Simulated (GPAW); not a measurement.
## Magnetic state of MnAlGe from several starts

Aim: find out whether MnAlGe carries moments, and which collinear order costs least.

Main program and level: GPAW 26.7.0; PBE; plane waves with GPAW's PAW setups, scalar-relativistic.

## 1. The structure

The structure is tetragonal, space group P4/nmm (No. 129). The conventional cell has a = 3.914 Å, b = 3.914 Å, c = 5.933 Å, α = 90.00°, β = 90.00°, γ = 90.00°. Mn has 4 Al at 2.54 Å and 4 Ge at 2.57 Å and 4 Mn at 2.77 Å nearest. Nearest to Al lie 4 Mn at 2.54 Å and 5 Ge at 2.65 to 2.77 Å. Ge has 4 Mn at 2.57 Å and 5 Al at 2.65 to 2.77 Å nearest. Farther neighbours are not listed.

As a file:

```
Mn Al Ge
1.0
     3.91400    0.00000    0.00000
     0.00000    3.91400    0.00000
     0.00000    0.00000    5.93300
Mn Al Ge
2 2 2
Direct
  0.00000 0.00000 0.00000
  0.50000 0.50000 0.00000
  0.50000 0.00000 0.72700
  0.00000 0.50000 0.27300
  0.50000 0.00000 0.28000
  0.00000 0.50000 0.72000
```

## 2. Order 1, typed as ferro ++

The parallel start comes first: it fits the smallest cell, keeps the most symmetry and shows whether parallel moments form.

order1.py reads:

```python
import json
import numpy as np
from ase import Atoms
from ase.parallel import paropen, parprint
from gpaw import GPAW

atoms = Atoms(['Mn', 'Mn', 'Al', 'Al', 'Ge', 'Ge'],
    cell=[[3.914, 0.0, 0.0],
         [0.0, 3.914, 0.0],
         [0.0, 0.0, 5.933]],
    scaled_positions=[[0.0, 0.0, 0.0],
         [0.5, 0.5, 0.0],
         [0.5, 0.0, 0.727],
         [0.0, 0.5, 0.273],
         [0.5, 0.0, 0.28],
         [0.0, 0.5, 0.72]],
    pbc=True,
    magmoms=[3.5, 3.5, 0.0, 0.0, 0.0, 0.0])
atoms.calc = GPAW(mode={'name': 'pw', 'ecut': 550},
    xc='PBE',
    kpts={'size': (8, 8, 8), 'gamma': True},
    occupations={'name': 'fermi-dirac', 'width': 0.05},
    convergence={'density': 1e-05, 'energy': 1e-05},
    maxiter=200,
    symmetry={'tolerance': 1e-4},
    txt='order1.txt')
e = atoms.get_potential_energy(force_consistent=True)
res = {'free_energy': e, 'energy_sigma0': atoms.get_potential_energy(), 'fermi_energy': atoms.calc.get_fermi_level()}
res['moments'] = atoms.get_magnetic_moments().tolist()
res['total'] = atoms.get_magnetic_moment()
parprint('site moments (muB):', np.round(res['moments'], 3))
parprint(f"total moment: {res['total']:.3f} muB")
parprint(f'free energy: {e:.6f} eV')
atoms.calc.write('order1.gpw')
with paropen('results.json', 'w') as f:
    json.dump(res, f)
```

On the command line:

```bash
OMP_NUM_THREADS=1 mpirun -n 8 gpaw python order1.py > order1.log
```

The program printed:

```text
site moments (muB): [ 1.743  1.743 -0.024 -0.024 -0.034 -0.034]
total moment: 3.423 muB
free energy: -37.013837 eV

--- order1.txt ---
Input parameters:
  mode=PW(ecut=550),
  convergence={'density': 1e-05, 'energy': 1e-05},
  kpts=MonkhorstPack(size=(8, 8, 8), gamma=True),
  maxiter=200,
  occupations=Occupations(name='fermi-dirac', width=0.05),
  symmetry=Symmetry(tolerance=0.0001),
  xc=XC(name='PBE')

Diagonalizing LCAO Hamiltonian
Converting LCAO to pw mode
   .---------.
  /|         |
 * |         |
 |Ge         |
 | |  Al     |
 | |         |
 |Al         |
 | .--Ge-----.
 |/    Mn   /
 Mn--------*

Atoms  # Å, Bohr magnetons
|   | symbol |        x |        y |        z |    initial magnetic moments |
|---|--------|----------|----------|----------|-----------------------------|
| 0 |     Mn | 0.000000 | 0.000000 | 0.000000 | ( 0.0000,  0.0000,  3.5000) |
| 1 |     Mn | 1.957000 | 1.957000 | 0.000000 | ( 0.0000,  0.0000,  3.5000) |
| 2 |     Al | 1.957000 | 0.000000 | 4.313291 | ( 0.0000,  0.0000,  0.0000) |
| 3 |     Al | 0.000000 | 1.957000 | 1.619709 | ( 0.0000,  0.0000,  0.0000) |
| 4 |     Ge | 1.957000 | 0.000000 | 1.661240 | ( 0.0000,  0.0000,  0.0000) |
| 5 |     Ge | 0.000000 | 1.957000 | 4.271760 | ( 0.0000,  0.0000,  0.0000) |

Unit cell  # Å
| periodic |        x |        y |        z |  lengths |    angles |
|----------|----------|----------|----------|----------|-----------|
|      yes | 3.914000 | 0.000000 | 0.000000 | 3.914000 | 90.000000 |
|      yes | 0.000000 | 3.914000 | 0.000000 | 3.914000 | 90.000000 |
|      yes | 0.000000 | 0.000000 | 5.933000 | 5.933000 | 90.000000 |

Number of symmetries: 8

BZ-sampling:
  Number of BZ points: 512
  Number of IBZ points: 75

  Monkhorst-Pack size: [8, 8, 8]
  Monkhorst-Pack shift: [0.0625, 0.0625, 0.0625]

K-points  # in reciprocal-cell coordinates
|     |                                coordinates |     weight |
|-----|--------------------------------------------|------------|
|   0 | (  0.00000000,   0.00000000,   0.00000000) | 0.00195312 |
|   1 | (  0.00000000,   0.00000000,   0.12500000) | 0.00390625 |
|   2 | (  0.00000000,   0.00000000,   0.25000000) | 0.00390625 |
|   3 | (  0.00000000,   0.00000000,   0.37500000) | 0.00390625 |
|   4 | (  0.00000000,   0.00000000,   0.50000000) | 0.00195312 |
|   5 | (  0.12500000,   0.00000000,   0.00000000) | 0.00781250 |
|   6 | (  0.12500000,   0.00000000,   0.12500000) | 0.01562500 |
|   7 | (  0.12500000,   0.00000000,   0.25000000) | 0.01562500 |
|   8 | (  0.12500000,   0.00000000,   0.37500000) | 0.01562500 |
|   9 | (  0.12500000,   0.00000000,   0.50000000) | 0.00781250 |
| ... |                                            |            |
|  74 | (  0.50000000,   0.50000000,   0.50000000) | 0.00195312 |

Plane wave coefficients: 2695
Cutoff: 550.0 eV

Spin-components: 2 (collinear spins)
Bands:           35
Projectors:      32
Spin-degeneracy: 1
Datatype:        complex128

Parallelization:
  kpt:    8
  domain: 1
  band:   1

Density:
  Valence electrons: 44.0
  Components: 2
  Grid points: [24 24 35]
  Charge: 0.0  # |e|

Potential:
  Grid points: [24 24 35]

species:
  Mn:
    name:    Manganese
    Z:       25.0
    valence: 15
    core:    10
    charge:  0.0  # [|e|]
    compensation charges:
      type: gauss
      rc: 0.38  # [Å]
      lmax: 2
    cutoffs:
      filter: 2.14  # [Å]
      core: 0.86  # [Å]
    projectors
    | kind |    occ | energy [eV] | rcut [Å] |
    |------|--------|-------------|----------|
    |   3s |  2.000 |     -85.859 |    1.275 |
    |   4s |  2.000 |      -5.106 |    1.275 |
    |   3p |  6.000 |     -54.597 |    1.281 |
    |   4p |  0.000 |      -1.371 |    1.281 |
    |   3d |  5.000 |      -6.771 |    1.138 |
    |    d |        |      20.441 |    1.138 |

    Using partial waves for Mn as LCAO basis

  Al:
    name:    Aluminium
    Z:       13.0
    valence: 3
    core:    10
    charge:  0.0  # [|e|]
    compensation charges:
      type: gauss
      rc: 0.34  # [Å]
      lmax: 2
    cutoffs:
      filter: 1.91  # [Å]
      core: 2.36  # [Å]
    projectors
    | kind |    occ | energy [eV] | rcut [Å] |
    |------|--------|-------------|----------|
    |   3s |  2.000 |      -7.753 |    1.085 |
    |   3p |  1.000 |      -2.712 |    1.085 |
    |    s |        |      19.459 |    1.085 |
    |    p |        |      24.499 |    1.085 |
    |    d |        |       0.000 |    1.085 |

    Using partial waves for Al as LCAO basis

  Ge:
    name:    Germanium
    Z:       32.0
    valence: 4
    core:    28
    charge:  0.0  # [|e|]
    compensation charges:
      type: gauss
      rc: 0.32  # [Å]
      lmax: 2
    cutoffs:
      filter: 1.77  # [Å]
      core: 3.42  # [Å]
    projectors
    | kind |    occ | energy [eV] | rcut [Å] |
    |------|--------|-------------|----------|
    |   4s |  2.000 |     -11.726 |    1.005 |
    |   4p |  2.000 |      -3.896 |    1.005 |
    |    s |        |      15.485 |    1.005 |
    |    p |        |      23.315 |    1.005 |
    |    d |        |       0.000 |    1.005 |

    Using partial waves for Ge as LCAO basis

Reference energy: -190430.298380  # eV

eigensolver:
  PPCG
  Converge bands: occupied
  niter=2

density mixing:
  MSR1-Mixer
  Pratt-step length: 0.05
  Maximum mixing coefficient: 0.75
  Old densities: 10
  SVD Regularization: 0.005
  Good broyden scale: 1.0
  Trust region scale: 1.0
  Backstep threshold: 4.0
  History deletion threshold: 6.0
  Fourier metric: weight=20.0, sigma=0.015

occupation numbers:
  Fermi-Dirac:
    width: 0.0500  # eV

poisson solver:
  ecut: 4400.0  # eV

xc functional:
  name: PBE with 2 nearest neighbor stencil

convergence criteria:
- Maximum integral of absolute [dens]ity change: 1e-05 electrons / valence electron
- Maximum [total energy] change in last 3 cyles: 1e-05 eV / valence electron
- Maximum integral of absolute [eigenst]ate change: 4e-08 eV^2 / valence electron
maximum number of iterations: 200

SCF iterations
|iter     |      energy | eigst |  dens |  magmom |
|---------|-------------|-------|-------|---------|
|iter:   1|       0s |  -37.890415 | +0.41 |       |  +7.0214|
|iter:   2|       3s |  -37.002131 | -1.44 | -0.85 |  +6.9030|
|iter:   3|       7s |  -36.582841 | -1.59 | -0.95 |  +6.4601|
|iter:   4|      11s |  -36.722325 | -2.33 | -1.12 |  +5.6261|
|iter:   5|      15s |  -36.965904 | -2.31 | -1.36 |  +4.8094|
|iter:   6|      18s |  -37.038350 | -2.03 | -1.44 |  +4.6191|
|iter:   7|      22s |  -36.958728 | -2.22 | -1.39 |  +4.0107|
|iter:   8|      26s |  -36.990859 | -2.81 | -1.75 |  +3.5708|
|iter:   9|      30s |  -37.000725 | -3.29 | -2.06 |  +3.3650|
|iter:  10|      34s |  -37.001770 | -4.51 | -2.53 |  +3.4150|
|iter:  11|      37s |  -37.001995 | -4.97 | -2.96 |  +3.4071|
|iter:  12|      41s |  -37.002007c| -5.71 | -3.31 |  +3.4260|
|iter:  13|      45s |  -37.002014c| -6.41 | -3.96 |  +3.4223|
|iter:  14|      49s |  -37.002012c| -7.25 | -4.14 |  +3.4231|
|iter:  15|      52s |  -37.002009c| -7.56c| -4.50 |  +3.4240|
|iter:  16|      55s |  -37.002012c| -7.85c| -4.43 |  +3.4230|
|iter:  17|      57s |  -37.002012c| -7.93c| -4.90 |  +3.4227|
|iter:  18|      59s |  -37.002012c| -7.88c| -4.93 |  +3.4229|
|iter:  19|      61s |  -37.002012c| -8.22c| -5.30c|  +3.4230|

Converged in 19 steps
Energy contributions relative to reference atoms: (reference = -190430.298380)

Energy contributions:
  Kinetic:          33.059711
  Coulomb:         -24.825747
  Zero:              0.417739
  External:          0.000000
  Xc:              -45.641889
  Entropy:          -0.023651
  Spinorbit:         0.000000
  ----------------------------
  Free energy:     -37.013837
  Extrapolated:    -37.002012

dipole moment: (-28.264415, -28.264415, -26.732216)  # |e|*Ang

Total magnetic moment: (0.000000, 0.000000, 3.422964)

Local magnetic moments
|        x |        y |         z |
|----------|----------|-----------|
| 0.000000 | 0.000000 |  1.742663 |  # Mn   0
| 0.000000 | 0.000000 |  1.742629 |  # Mn   1
| 0.000000 | 0.000000 | -0.024209 |  # Al   2
| 0.000000 | 0.000000 | -0.024209 |  # Al   3
| 0.000000 | 0.000000 | -0.034410 |  # Ge   4
| 0.000000 | 0.000000 | -0.034410 |  # Ge   5

Fermi level: 8.478
Eigenvalues  # (at kpt = [0.000, 0.000, 0.000])
| band index |      eig [eV] | occ [0-1] |      eig [eV] | occ [0-1] |
|------------|---------------|-----------|---------------|-----------|
|          0 |       -71.537 |     1.000 |       -69.624 |     1.000 |
|        ... |               |           |               |           |
|         14 |         5.634 |     1.000 |         5.937 |     1.000 |
|         15 |         5.931 |     1.000 |         5.937 |     1.000 |
|         16 |         5.931 |     1.000 |         6.406 |     1.000 |
|         17 |         6.734 |     1.000 |         7.301 |     1.000 |
|         18 |         6.814 |     1.000 |         7.695 |     1.000 |
|         19 |         7.068 |     1.000 |         7.720 |     1.000 |
|         20 |         7.117 |     1.000 |         8.909 |     0.000 |
|         21 |         7.117 |     1.000 |         8.909 |     0.000 |
|         22 |         7.630 |     1.000 |         9.159 |     0.000 |
|         23 |         8.970 |     0.000 |        10.028 |     0.000 |
|         24 |         9.203 |     0.000 |        10.041 |     0.000 |
|         25 |        11.258 |     0.000 |        12.060 |     0.000 |
|         26 |        11.258 |     0.000 |        12.060 |     0.000 |
|         27 |        11.836 |     0.000 |        12.455 |     0.000 |
|         28 |        12.427 |     0.000 |        12.613 |     0.000 |
|        ... |               |           |               |           |
|         34 |        15.289 |     0.000 |        15.409 |     0.000 |

No gap
No difference between direct/indirect transitions
```

Wall time 71 s (8 MPI ranks of Arm Neoverse V1, shared host); peak memory 1.9 GiB; 9.4 min of CPU time.

Spin moment in the augmentation sphere by atom:

```csv
atom,spin moment in the augmentation sphere (μB)
Mn1,1.74
Mn2,1.74
Al3,-0.02
Al4,-0.02
Ge5,-0.03
Ge6,-0.03
```

Read from the output:

| Quantity | Value |
| --- | --- |
| magnetization | 3.423 μB |
| final state | ferromagnetic |

After 19 cycles the largest moment stands at 1.74 μB.

## 3. Start 2: antiferro +-

Reversing part of the moments tests the sign of the couplings between them.

order2.py is the script of step 2 with these lines changed:

```diff
@@ -17,3 +17,3 @@
     pbc=True,
-    magmoms=[3.5, 3.5, 0.0, 0.0, 0.0, 0.0])
+    magmoms=[3.5, -3.5, 0.0, 0.0, 0.0, 0.0])
 atoms.calc = GPAW(mode={'name': 'pw', 'ecut': 550},
@@ -25,3 +25,3 @@
     symmetry={'tolerance': 1e-4},
-    txt='order1.txt')
+    txt='order2.txt')
 e = atoms.get_potential_energy(force_consistent=True)
@@ -33,3 +33,3 @@
 parprint(f'free energy: {e:.6f} eV')
-atoms.calc.write('order1.gpw')
+atoms.calc.write('order2.gpw')
 with paropen('results.json', 'w') as f:
```

On the command line:

```bash
OMP_NUM_THREADS=1 mpirun -n 8 gpaw python order2.py > order2.log
```

The program printed:

```text
site moments (muB): [ 2.074 -2.074  0.     0.     0.     0.   ]
total moment: 0.000 muB
free energy: -36.665202 eV

--- order2.txt ---
Input parameters:
  mode=PW(ecut=550),
  convergence={'density': 1e-05, 'energy': 1e-05},
  kpts=MonkhorstPack(size=(8, 8, 8), gamma=True),
  maxiter=200,
  occupations=Occupations(name='fermi-dirac', width=0.05),
  symmetry=Symmetry(tolerance=0.0001),
  xc=XC(name='PBE')

Diagonalizing LCAO Hamiltonian
Converting LCAO to pw mode
   .---------.
  /|         |
 * |         |
 |Ge         |
 | |  Al     |
 | |         |
 |Al         |
 | .--Ge-----.
 |/    Mn   /
 Mn--------*

Atoms  # Å, Bohr magnetons
|   | symbol |        x |        y |        z |    initial magnetic moments |
|---|--------|----------|----------|----------|-----------------------------|
| 0 |     Mn | 0.000000 | 0.000000 | 0.000000 | ( 0.0000,  0.0000,  3.5000) |
| 1 |     Mn | 1.957000 | 1.957000 | 0.000000 | ( 0.0000,  0.0000, -3.5000) |
| 2 |     Al | 1.957000 | 0.000000 | 4.313291 | ( 0.0000,  0.0000,  0.0000) |
| 3 |     Al | 0.000000 | 1.957000 | 1.619709 | ( 0.0000,  0.0000,  0.0000) |
| 4 |     Ge | 1.957000 | 0.000000 | 1.661240 | ( 0.0000,  0.0000,  0.0000) |
| 5 |     Ge | 0.000000 | 1.957000 | 4.271760 | ( 0.0000,  0.0000,  0.0000) |

Unit cell  # Å
| periodic |        x |        y |        z |  lengths |    angles |
|----------|----------|----------|----------|----------|-----------|
|      yes | 3.914000 | 0.000000 | 0.000000 | 3.914000 | 90.000000 |
|      yes | 0.000000 | 3.914000 | 0.000000 | 3.914000 | 90.000000 |
|      yes | 0.000000 | 0.000000 | 5.933000 | 5.933000 | 90.000000 |

Number of symmetries: 8

BZ-sampling:
  Number of BZ points: 512
  Number of IBZ points: 75

  Monkhorst-Pack size: [8, 8, 8]
  Monkhorst-Pack shift: [0.0625, 0.0625, 0.0625]

Plane wave coefficients: 2695
Cutoff: 550.0 eV

Spin-components: 2 (collinear spins)
Bands:           31
Projectors:      32
Spin-degeneracy: 1
Datatype:        complex128

Parallelization:
  kpt:    8
  domain: 1
  band:   1

Density:
  Valence electrons: 44.0
  Components: 2
  Grid points: [24 24 35]
  Charge: 0.0  # |e|

Potential:
  Grid points: [24 24 35]

[... setups left out ...]
Reference energy: -190430.298380  # eV

eigensolver:
  PPCG
  Converge bands: occupied
  niter=2

density mixing:
  MSR1-Mixer
  Pratt-step length: 0.05
  Maximum mixing coefficient: 0.75
  Old densities: 10
  SVD Regularization: 0.005
  Good broyden scale: 1.0
  Trust region scale: 1.0
  Backstep threshold: 4.0
  History deletion threshold: 6.0
  Fourier metric: weight=20.0, sigma=0.015

occupation numbers:
  Fermi-Dirac:
    width: 0.0500  # eV

poisson solver:
  ecut: 4400.0  # eV

xc functional:
  name: PBE with 2 nearest neighbor stencil

convergence criteria:
- Maximum integral of absolute [dens]ity change: 1e-05 electrons / valence electron
- Maximum [total energy] change in last 3 cyles: 1e-05 eV / valence electron
- Maximum integral of absolute [eigenst]ate change: 4e-08 eV^2 / valence electron
maximum number of iterations: 200

SCF iterations
|iter     |      energy | eigst |  dens |  magmom |
|---------|-------------|-------|-------|---------|
|iter:   1|       0s |  -37.843970 | +0.39 |       |  +0.0000|
|iter:   2|       4s |  -36.848181 | -1.18 | -0.85 |  +0.0000|
|iter:   3|       7s |  -36.455587 | -1.39 | -0.98 |  -0.0000|
|iter:   4|      10s |  -36.477520 | -2.24 | -1.14 |  +0.0000|
|iter:   5|      14s |  -36.570554 | -2.51 | -1.38 |  -0.0000|
|iter:   6|      17s |  -36.629992 | -2.58 | -1.68 |  +0.0000|
|iter:   7|      20s |  -36.646448 | -2.88 | -2.08 |  -0.0000|
|iter:   8|      23s |  -36.648127 | -3.75 | -2.40 |  +0.0000|
|iter:   9|      27s |  -36.648260 | -4.69 | -2.83 |  -0.0002|
|iter:  10|      30s |  -36.648228c| -5.34 | -3.16 |  +0.0001|
|iter:  11|      33s |  -36.648220c| -6.04 | -3.34 |  -0.0000|
|iter:  12|      37s |  -36.648220c| -6.67 | -3.90 |  +0.0000|
|iter:  13|      40s |  -36.648218c| -7.37 | -4.47 |  +0.0000|
|iter:  14|      42s |  -36.648218c| -8.30c| -5.12c|  +0.0000|

Converged in 14 steps
Energy contributions relative to reference atoms: (reference = -190430.298380)

Energy contributions:
  Kinetic:          39.013543
  Coulomb:         -29.400917
  Zero:              0.403182
  External:          0.000000
  Xc:              -46.647042
  Entropy:          -0.033968
  Spinorbit:         0.000000
  ----------------------------
  Free energy:     -36.665202
  Extrapolated:    -36.648218

dipole moment: (-28.252554, -28.252554, -26.685800)  # |e|*Ang

Total magnetic moment: (0.000000, 0.000000, 0.000005)

Local magnetic moments
|        x |        y |         z |
|----------|----------|-----------|
| 0.000000 | 0.000000 |  2.073821 |  # Mn   0
| 0.000000 | 0.000000 | -2.073816 |  # Mn   1
| 0.000000 | 0.000000 |  0.000000 |  # Al   2
| 0.000000 | 0.000000 |  0.000000 |  # Al   3
| 0.000000 | 0.000000 |  0.000000 |  # Ge   4
| 0.000000 | 0.000000 |  0.000000 |  # Ge   5

Fermi level: 8.451
Eigenvalues  # (at kpt = [0.000, 0.000, 0.000])
| band index |      eig [eV] | occ [0-1] |      eig [eV] | occ [0-1] |
|------------|---------------|-----------|---------------|-----------|
|          0 |       -71.619 |     1.000 |       -71.619 |     1.000 |
|        ... |               |           |               |           |
|         14 |         5.812 |     1.000 |         5.812 |     1.000 |
|         15 |         5.948 |     1.000 |         5.948 |     1.000 |
|         16 |         5.948 |     1.000 |         5.948 |     1.000 |
|         17 |         6.664 |     1.000 |         6.664 |     1.000 |
|         18 |         7.086 |     1.000 |         7.086 |     1.000 |
|         19 |         7.963 |     1.000 |         7.963 |     1.000 |
|         20 |         8.110 |     0.999 |         8.110 |     0.999 |
|         21 |         8.110 |     0.999 |         8.110 |     0.999 |
|         22 |         8.846 |     0.000 |         8.846 |     0.000 |
|         23 |         9.194 |     0.000 |         9.194 |     0.000 |
|         24 |         9.669 |     0.000 |         9.669 |     0.000 |
|         25 |        11.786 |     0.000 |        11.786 |     0.000 |
|         26 |        11.786 |     0.000 |        11.786 |     0.000 |
|         27 |        12.272 |     0.000 |        12.272 |     0.000 |
|         28 |        12.528 |     0.000 |        12.528 |     0.000 |
|         29 |        12.688 |     0.000 |        12.688 |     0.000 |
|         30 |        12.688 |     0.000 |        12.688 |     0.000 |

No gap
No difference between direct/indirect transitions
```

Wall time 50 s (8 MPI ranks); peak memory 1.9 GiB.

Spin moment in the augmentation sphere by atom:

```csv
atom,spin moment in the augmentation sphere (μB)
Mn1,2.07
Mn2,-2.07
Al3,0.00
Al4,0.00
Ge5,0.00
Ge6,0.00
```

Numbers from this step:

```
magnetization : 0 μB
final state   : antiferromagnetic
```

It lies 174 meV a seeded atom over the first start, and its largest moment is 2.07 μB against 1.74 μB.

(Continued in part 2 of 2.)

[Logs and program files are shortened in this print: banners, set-up blocks, solver, clock and traceback lines can be left out without a mark of their own.]

[Logs are printed without paths, hosts, clocks, repeated set-up lines and the standing remarks that a program may print on its own settings, such as how far it seeks lower states.]

[Hosts, paths, dates, database ids (printed as entryN), source tags and the programs' standing remarks are cut or masked in the printed files.]

[Where a cell is said to come from a database of computed structures, the database is the Materials Project.]
